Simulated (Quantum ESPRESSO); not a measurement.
# Monolayer T-PbI2, strain +1 %: surface electronic structure, part 2 of 2

How far below the vacuum do the levels of monolayer T-PbI2, strain +1 % lie, and where along the normal do they sit? Spin–orbit coupling is left out of the bands unless a step names it.

Quantum ESPRESSO 7.5; DFT, PBEsol, plane waves, ultrasoft GBRV pseudopotentials, scalar-relativistic.

So far, gap on the path (eV): step 3 (planar potential and vacuum level) 2.38.

**4. Bands by layer**

The bands are solved at chosen points on the fixed potential, and their plane-wave coefficients give each state's share by layer.

File bands.in:

```
&control
  calculation = 'bands'
  prefix = 'pes'
  outdir = './tmp'
  pseudo_dir = './pp'
  verbosity = 'high'
/
&system
  ibrav = 0
  nat = 3
  ntyp = 2
  ecutwfc = 40.0
  ecutrho = 200.0
  occupations = 'smearing'
  nbnd = 23
  smearing = 'fd'
  degauss = 0.00147
/
&electrons
  conv_thr = 1.8e-08
  mixing_beta = 0.3
  electron_maxstep = 120
  mixing_mode = 'local-TF'
  diago_full_acc = .true.
/
ATOMIC_SPECIES
I 126.9045 i_pbesol_v1.uspp.F.UPF
Pb 207.2000 pb_pbesol_v1.uspp.F.UPF
CELL_PARAMETERS angstrom
 4.600550230 0.000000000 0.000000000
 -2.300275120 3.984191510 0.000000000
 0.000000000 0.000000000 18.697809280
ATOMIC_POSITIONS crystal
I 0.333333330 0.666666670 0.596798290
Pb 0.000000000 0.000000000 0.500000000
I 0.666666670 0.333333330 0.403201710
K_POINTS crystal
48
 0.33333333 0.33333333 0.00000000 1
 0.31666667 0.31666667 0.00000000 1
 0.30000000 0.30000000 0.00000000 1
 0.28333333 0.28333333 0.00000000 1
 0.26666667 0.26666667 0.00000000 1
 0.25000000 0.25000000 0.00000000 1
 ! [... 40 more points ...]
 0.36666667 0.26666667 0.00000000 1
 0.35000000 0.30000000 0.00000000 1
```

On the command line:

```bash
$ OMP_NUM_THREADS=1 mpirun -n 8 pw.x -nk 8 -in bands.in > bands.out
```

Log:

```text
[banner, memory and clock lines left out]
Program PWSCF v.7.5 starts

          URL

     Atomic positions and unit cell read from directory:
     ./tmp/pes.save/

     Message from routine setup:
     using ibrav=0 with symmetry is DISCOURAGED, use correct ibrav instead

     G-vector sticks info

     bravais-lattice index     =            0
     lattice parameter (alat)  =       8.6938  a.u.
     unit-cell volume          =    2312.7959 (a.u.)^3
     number of atoms/cell      =            3
     number of atomic types    =            2
     number of electrons       =        28.00
     number of Kohn-Sham states=           23
     kinetic-energy cutoff     =      40.0000  Ry
     charge density cutoff     =     200.0000  Ry
     Exchange-correlation= SLA  PW   PSX  PSC
                           (   1   4  10   8   0   0   0)

     celldm(1)=   8.693780  celldm(2)=   0.000000  celldm(3)=   0.000000
     celldm(4)=   0.000000  celldm(5)=   0.000000  celldm(6)=   0.000000

     crystal axes: (cart. coord. in units of alat)
               a(1) = (   1.000000   0.000000   0.000000 )
               a(2) = (  -0.500000   0.866025   0.000000 )
               a(3) = (   0.000000   0.000000   4.064255 )

     reciprocal axes: (cart. coord. in units 2 pi/alat)
               b(1) = (  1.000000  0.577351 -0.000000 )
               b(2) = (  0.000000  1.154701  0.000000 )
               b(3) = (  0.000000 -0.000000  0.246048 )

     PseudoPot. # 1 for I  read from file:
     ./pp/i_pbesol_v1.uspp.F.UPF
     Pseudo is Ultrasoft + core correction, Zval =  7.0
     Generated by new atomic code, or converted to UPF format
     Using radial grid of  893 points,  6 beta functions with:
                l(1) =   0
                l(2) =   0
                l(3) =   1
                l(4) =   1
                l(5) =   2
                l(6) =   2
     Q(r) pseudized with  8 coefficients,  rinner =    1.500   1.500   1.500
                                                       1.500   1.500

     PseudoPot. # 2 for Pb read from file:
     ./pp/pb_pbesol_v1.uspp.F.UPF
     Pseudo is Ultrasoft + core correction, Zval = 14.0
     Generated by new atomic code, or converted to UPF format
     Using radial grid of  899 points,  6 beta functions with:
[...]
l(4) =   1
                l(5) =   2
                l(6) =   2
     Q(r) pseudized with  6 coefficients,  rinner =    1.000   1.000   1.000
                                                       1.000   1.000

     atomic species   valence    mass     pseudopotential
     I                 7.00   126.90450     I ( 1.00)
     Pb               14.00   207.20000     Pb( 1.00)

     12 Sym. Ops., with inversion, found

                                    s                        frac. trans.

      isym =  1     identity

 cryst.   s( 1) = (     1          0          0      )
                  (     0          1          0      )
                  (     0          0          1      )

 cart.    s( 1) = (  1.0000000 -0.0000000  0.0000000 )
                  (  0.0000000  1.0000000  0.0000000 )
                  (  0.0000000  0.0000000  1.0000000 )

      isym =  2     180 deg rotation - cart. axis [1,0,0]

 cryst.   s( 2) = (     1          0          0      )
                  (    -1         -1          0      )
                  (     0          0         -1      )

 cart.    s( 2) = (  1.0000000  0.0000000  0.0000000 )
[...]
isym =  3     120 deg rotation - cryst. axis [0,0,1]

 cryst.   s( 3) = (     0          1          0      )
[...]
cart.    s( 3) = ( -0.5000000 -0.8660258  0.0000000 )
[...]
isym =  4     120 deg rotation - cryst. axis [0,0,-1]

 cryst.   s( 4) = (    -1         -1          0      )
[...]
cart.    s( 4) = ( -0.5000000  0.8660258  0.0000000 )
[...]
isym =  5     180 deg rotation - cryst. axis [0,1,0]

 cryst.   s( 5) = (    -1         -1          0      )
[...]
3        I      tau(   3) = (  0.6666667  0.3333333  0.4032017  )

     number of k points=    48  Fermi-Dirac smearing, width (Ry)=  0.0015
                       cart. coord. in units 2pi/alat
        k(    1) = (   0.3333333   0.5773505   0.0000000), wk =   0.0416667
        k(    2) = (   0.3166667   0.5484830   0.0000000), wk =   0.0416667
        k(    3) = (   0.3000000   0.5196155   0.0000000), wk =   0.0416667
        k(    4) = (   0.2833333   0.4907480   0.0000000), wk =   0.0416667
        k(    5) = (   0.2666667   0.4618804   0.0000000), wk =   0.0416667
        k(    6) = (   0.2500000   0.4330129   0.0000000), wk =   0.0416667
[...]
cryst. coord.
[...]
k(   46) = (   0.3833333   0.2333333   0.0000000), wk =   0.0416667
        k(   47) = (   0.3666667   0.2666667   0.0000000), wk =   0.0416667
        k(   48) = (   0.3500000   0.3000000   0.0000000), wk =   0.0416667

     Dense  grid:   110469 G-vectors     FFT dimensions: (  40,  40, 160)

     Smooth grid:    79241 G-vectors     FFT dimensions: (  36,  36, 144)

     Dynamical RAM for                 wfc:       3.47 MB

     Dynamical RAM for     wfc (w. buffer):       3.47 MB

     Dynamical RAM for           str. fact:       3.37 MB

     Dynamical RAM for           local pot:       0.00 MB

     Dynamical RAM for          nlocal pot:       8.14 MB

     Dynamical RAM for                qrad:       2.27 MB

     Dynamical RAM for          rho,v,vnew:      10.92 MB

     Dynamical RAM for           G-vectors:       6.93 MB

     Dynamical RAM for          h,s,v(r/c):       0.10 MB

     Dynamical RAM for          <psi|beta>:       0.02 MB

     Dynamical RAM for                 psi:       6.93 MB

     Dynamical RAM for                hpsi:       6.93 MB

     Dynamical RAM for                spsi:       6.93 MB

     Dynamical RAM for      wfcinit/wfcrot:       6.95 MB

     Dynamical RAM for           addusdens:      41.09 MB

     Check: negative core charge=   -0.000004

     The potential is recalculated from file :
     ./tmp/pes.save/charge-density

     negative rho (up, down):  1.750E-02 0.000E+00
     Starting wfcs are   17 randomized atomic wfcs +    6 random wfcs

     Band Structure Calculation
     Davidson diagonalization with overlap

     Computing kpt #:     1  of     6 on this pool

     Computing kpt #:     2  of     6 on this pool
     c_bands:  1 eigenvalues not converged

     Computing kpt #:     3  of     6 on this pool

     Computing kpt #:     4  of     6 on this pool

     Computing kpt #:     5  of     6 on this pool

     Computing kpt #:     6  of     6 on this pool

     ethr =  6.43E-11,  avg # of iterations =111.5

     End of band structure calculation

          k = 0.3333 0.5774 0.0000 (  9867 PWs)   bands (ev):

   -18.5811 -18.5811 -18.5362 -18.5334 -18.5334 -13.9057 -13.9057 -10.0509
    -5.2592  -5.2592  -4.9624  -3.6228  -3.6228  -2.8286   1.3433   1.3433
     1.8449   4.3209   4.6775   4.6775   5.0595   5.7027   5.7027

          k = 0.3167 0.5485 0.0000 (  9861 PWs)   bands (ev):

   -18.5841 -18.5780 -18.5365 -18.5346 -18.5321 -13.9252 -13.8904 -10.0475
    -5.2656  -5.2626  -4.9330  -3.6573  -3.5896  -2.8296   1.3064   1.3712
     1.8328   4.2765   4.5485   4.7877   5.0592   5.6858   5.7715

          k = 0.3000 0.5196 0.0000 (  9843 PWs)   bands (ev):

   -18.5866 -18.5750 -18.5370 -18.5356 -18.5307 -13.9506 -13.8779 -10.0362
    -5.2925  -5.2483  -4.8614  -3.6960  -3.5551  -2.8308   1.2577   1.3935
     1.7993   4.2055   4.3929   4.8172   5.0492   5.6886   5.6997

          k = 0.2833 0.4907 0.0000 (  9863 PWs)   bands (ev):

[...]
1.7505   4.1408   4.2283   4.7632   5.0065   5.5176   5.6945

          k = 0.2667 0.4619 0.0000 (  9851 PWs)   bands (ev):

[...]
1.6934   4.0684   4.0906   4.6638   4.9148   5.3485   5.7182

          k = 0.2500 0.4330 0.0000 (  9883 PWs)   bands (ev):

[...]
1.6338   3.9219   4.0564   4.5423   4.7798   5.2057   5.7620

[...]
k = 0.3833 0.4907 0.0000 (  9888 PWs)   bands (ev):

[...]
1.7672   3.7715   4.7874   4.9234   5.0544   5.6263   5.7894

          k = 0.3667 0.5196 0.0000 (  9873 PWs)   bands (ev):

[...]
-5.3485  -5.1939  -4.8664  -3.6710  -3.5753  -2.8419   1.2931   1.3478
     1.8022   4.0091   4.6999   4.8464   5.0564   5.6720   5.8223

          k = 0.3500 0.5485 0.0000 (  9877 PWs)   bands (ev):

   -18.5843 -18.5778 -18.5367 -18.5342 -18.5322 -13.9232 -13.8919 -10.0480
    -5.2917  -5.2365  -4.9339  -3.6512  -3.5951  -2.8310   1.3155   1.3609
     1.8329   4.2287   4.6343   4.7714   5.0594   5.6849   5.7661

     XML data file, pseudopotentials, collected wavefunctions

                                        0.00s GPU  (     686 calls)
```

It took 29 s on 8 MPI ranks of Intel Xeon 6975P-C (Granite Rapids), shared host.

A(k,E), total over k along the path and E. Zero: valence-band maximum.

Ten even steps from '_' (0.01 eV⁻¹) to '@' (7.17 eV⁻¹), each cell a mean:
```
::----::::..__________________________::::--------::::::::::
==--========--::::..____________::====::::........::--======
________..::--------============::..__..........::::________
________________..::..______..::::::....____________________
____________________..::::::..______________________________
____________________________________________________________
____________________________________________________________
____________________________________________________________
____________________________________________________________
::::::::::::::::::::::::::::::::::::::::::..____..::::::::::
==----------====++++**%%@@%%**++==========++++**++====----==
........::----::::==++--::--++++++==--....__________........
____..::::..::====..__________..::::::============--::..____
++==------==--..__________________..::..__________..::--==++
::::::..______________________________....::::::::::::::::::
____________________________________________________________
____________________________________________________________
____________________________________________________________
____________________________________________________________
____________________________________________________________
____________________________________________________________
________________......::::::......__________________________
```
Columns: k along the path (Å⁻¹) from 0 to 2.15; rows upwards: E (eV) from -6.61 to 4.7.

A(k,E), top over k along the path and E. Zero: valence-band maximum.

Ten even steps from '0' (0.00 eV⁻¹) to '9' (2.48 eV⁻¹), each cell a mean:
```
222110000000000000011222211122
222222211000000012211111112222
000001121111111110001111110000
000000001110000111100000000000
000000000001111000000000000000
000000000000000000000000000000
000000000000000000000000000000
000000000000000000000000000000
000000000000000000000000000000
222222222222222222222100112222
433333445568986544444556644334
111223322453234544210000001111
001221133100000121233333332100
432233200000000001110000012244
111100000000000000001111111111
000000000000000000000000000000
000000000000000000000000000000
000000000000000000000000000000
000000000000000000000000000000
000000000000000000000000000000
000000000000000000000000000000
000000000000000000000000000000
```
Columns: k along the path (Å⁻¹) from 0 to 2.15; rows upwards: E (eV) from -6.61 to 4.7.

A(k,E), middle over k along the path and E. Zero: valence-band maximum.

Values in eV⁻¹, 12 rows by 16 columns, each cell a mean:
```
0.79 0.74 0.57 0.40 0.26 0.07 0.05 0.05 0.14 0.53 0.63 0.66 0.67 0.64 0.76 0.80
0.06 0.12 0.30 0.48 0.64 0.80 0.84 0.81 0.75 0.37 0.24 0.20 0.19 0.20 0.10 0.06
0.01 0.01 0.01 0.02 0.03 0.11 0.14 0.13 0.08 0.03 0.02 0.02 0.01 0.01 0.01 0.01
0.01 0.01 0.01 0.01 0.01 0.01 0.01 0.01 0.01 0.01 0.01 0.01 0.01 0.01 0.01 0.01
0.05 0.05 0.07 0.09 0.10 0.05 0.02 0.03 0.07 0.05 0.02 0.01 0.01 0.01 0.03 0.05
0.21 0.19 0.17 0.17 0.20 0.29 0.43 0.36 0.22 0.23 0.26 0.25 0.25 0.24 0.22 0.21
0.06 0.11 0.14 0.18 0.32 0.26 0.12 0.20 0.31 0.25 0.26 0.28 0.29 0.21 0.10 0.05
0.42 0.39 0.34 0.25 0.04 0.01 0.01 0.01 0.02 0.14 0.18 0.16 0.12 0.23 0.38 0.43
0.02 0.02 0.01 0.01 0.01 0.00 0.00 0.00 0.01 0.01 0.01 0.04 0.09 0.07 0.03 0.02
0.00 0.00 0.00 0.00 0.00 0.00 0.00 0.00 0.00 0.00 0.00 0.00 0.00 0.00 0.00 0.00
0.00 0.00 0.00 0.01 0.01 0.01 0.01 0.01 0.01 0.01 0.00 0.00 0.00 0.00 0.00 0.00
0.00 0.00 0.00 0.05 0.22 0.40 0.43 0.41 0.33 0.10 0.01 0.00 0.00 0.00 0.00 0.00
```
Columns: k along the path (Å⁻¹) from 0 to 2.15; rows upwards: E (eV) from -6.61 to 4.7.

Peaks of A(k,E) at the labelled points: for each region the eleven nearest the zero at most, each over 6 % of that point's highest, and the highest may be left out; weight and spread sum the levels within three half widths or 0.3 eV, so near peaks share levels. Peaks of the spectral function, the first 40 of 56 rows:

```csv
point,weight on,E (eV),A (1/eV),weight near the peak,rms spread of levels (eV)
K,total,-2.49,8.143,2,0
K,total,-2.19,4.553,3,0.14
K,total,-0.85,8,2,0
K,total,-0.05,4.077,1,0
K,total,4.13,7.973,2,0
K,total,4.63,4.144,1,0
K,top,-2.49,2.195,0.534,0
K,top,-2.19,1.546,0.883,0.145
K,top,-0.85,2.73,0.683,0
K,top,-0.05,1.497,0.368,0
K,top,4.13,1.569,0.392,0
K,top,4.63,1.066,0.26,0
K,middle,-2.49,1.666,0.421,0
K,middle,-0.85,0.643,0.16,0
K,middle,-0.05,0.513,0.126,0
K,middle,4.13,3.097,0.785,0
K,middle,4.61,0.417,0.086,0
Γ,total,-6.51,3.953,1,0
Γ,total,-0.85,10.39,5,0.146
Γ,total,-0.59,9.383,5,0.175
Γ,total,-0.41,5.422,3,0.095
Γ,total,2.41,4.01,1,0
Γ,total,3.45,8.001,2,0
Γ,top,-6.51,0.509,0.129,0
Γ,top,-0.85,3.523,1.751,0.146
Γ,top,-0.59,3.448,1.689,0.164
Γ,top,-0.41,1.507,1,0.086
Γ,top,2.41,0.897,0.224,0
Γ,top,3.45,1.079,0.268,0
Γ,middle,-6.51,1.939,0.491,0
Γ,middle,-0.87,0.901,0.355,0.132
Γ,middle,-0.59,0.541,0.464,0.206
Γ,middle,-0.39,0.881,0.29,0.092
Γ,middle,2.41,0.494,0.12,0
Γ,middle,3.45,3.558,0.893,0
M,total,-2.87,4.018,1,0
M,total,-1.75,7.227,2,0.026
M,total,-0.77,5.797,3,0.099
M,total,-0.67,6.429,3,0.099
M,total,-0.57,5.735,3,0.099
```

States with weight above 0.08 nearest the zero at K of the zone, within the window kept, -6.9 to 4.6 eV (levels that the program groups as degenerate share a row):

| E (eV) | weight, total | weight, top | weight, middle |
| --- | --- | --- | --- |
| -2.48 | 2.00 | 0.53 | 0.42 |
| -2.18 | 1.00 | 0.35 | 0.04 |
| -0.84 | 2.00 | 0.68 | 0.16 |
| -0.05 | 1.00 | 0.37 | 0.13 |
| 4.12 | 2.00 | 0.39 | 0.79 |
| 4.62 | 1.00 | 0.26 | 0.09 |

States with weight above 0.08 nearest the zero at Γ of the zone, within the window kept, -6.9 to 4.6 eV (levels that the program groups as degenerate share a row):

```csv
E (eV),"weight, total","weight, top","weight, middle"
-6.50,1.00,0.13,0.49
-0.95,1.00,0.30,0.09
-0.85,2.00,0.69,0.17
-0.59,2.00,0.76,0.09
-0.39,1.00,0.24,0.20
2.40,1.00,0.22,0.12
3.45,2.00,0.27,0.89
```

States with weight above 0.08 nearest the zero at M of the zone, within the window kept, -6.9 to 4.6 eV (levels that the program groups as degenerate share a row):

```csv
E (eV),"weight, total","weight, top","weight, middle"
-2.88,1.00,0.29,0.17
-1.77,1.00,0.29,0.15
-1.71,1.00,0.29,0.16
-0.78,1.00,0.34,0.09
-0.66,1.00,0.40,0.02
-0.54,1.00,0.31,0.16
3.29,1.00,0.23,0.18
4.22,1.00,0.18,0.46
4.49,1.00,0.25,0.24
```

**5. Results**

```yaml
ionisation_potential: 6.39 eV
electron_affinity_kohn_sham: 4.01 eV
```

In words: The valence top of monolayer T-PbI2, strain +1 % lies 6.39 eV below the vacuum and the lowest empty level 4.01 eV. The gap on the path is indirect, from a point between K and Γ to Γ. The strain counts from the parent's lattice, not from this functional's own. Where the k-mesh misses a band edge that the path finds, ionisation potential and affinity are moved to the path's edges (step: bands potential). Spin–orbit coupling is left out, which matters for the heavy atoms here. The affinity uses the Kohn–Sham gap, which is too small, so the true affinity is lower and the true ionisation potential usually higher.

[Logs are printed without paths, hosts, clocks, repeated set-up lines and the standing remarks that a program may print on its own settings, such as how far it seeks lower states.]

[Hosts, paths, dates, database ids (printed as entryN), source tags and the programs' standing remarks are cut or masked in the printed files.]

[Maps of the electrostatic potential energy from the unnamed code leave out the sawtooth potential of an applied field or a dipole correction, so their vacuum need not be flat; work functions include it.]
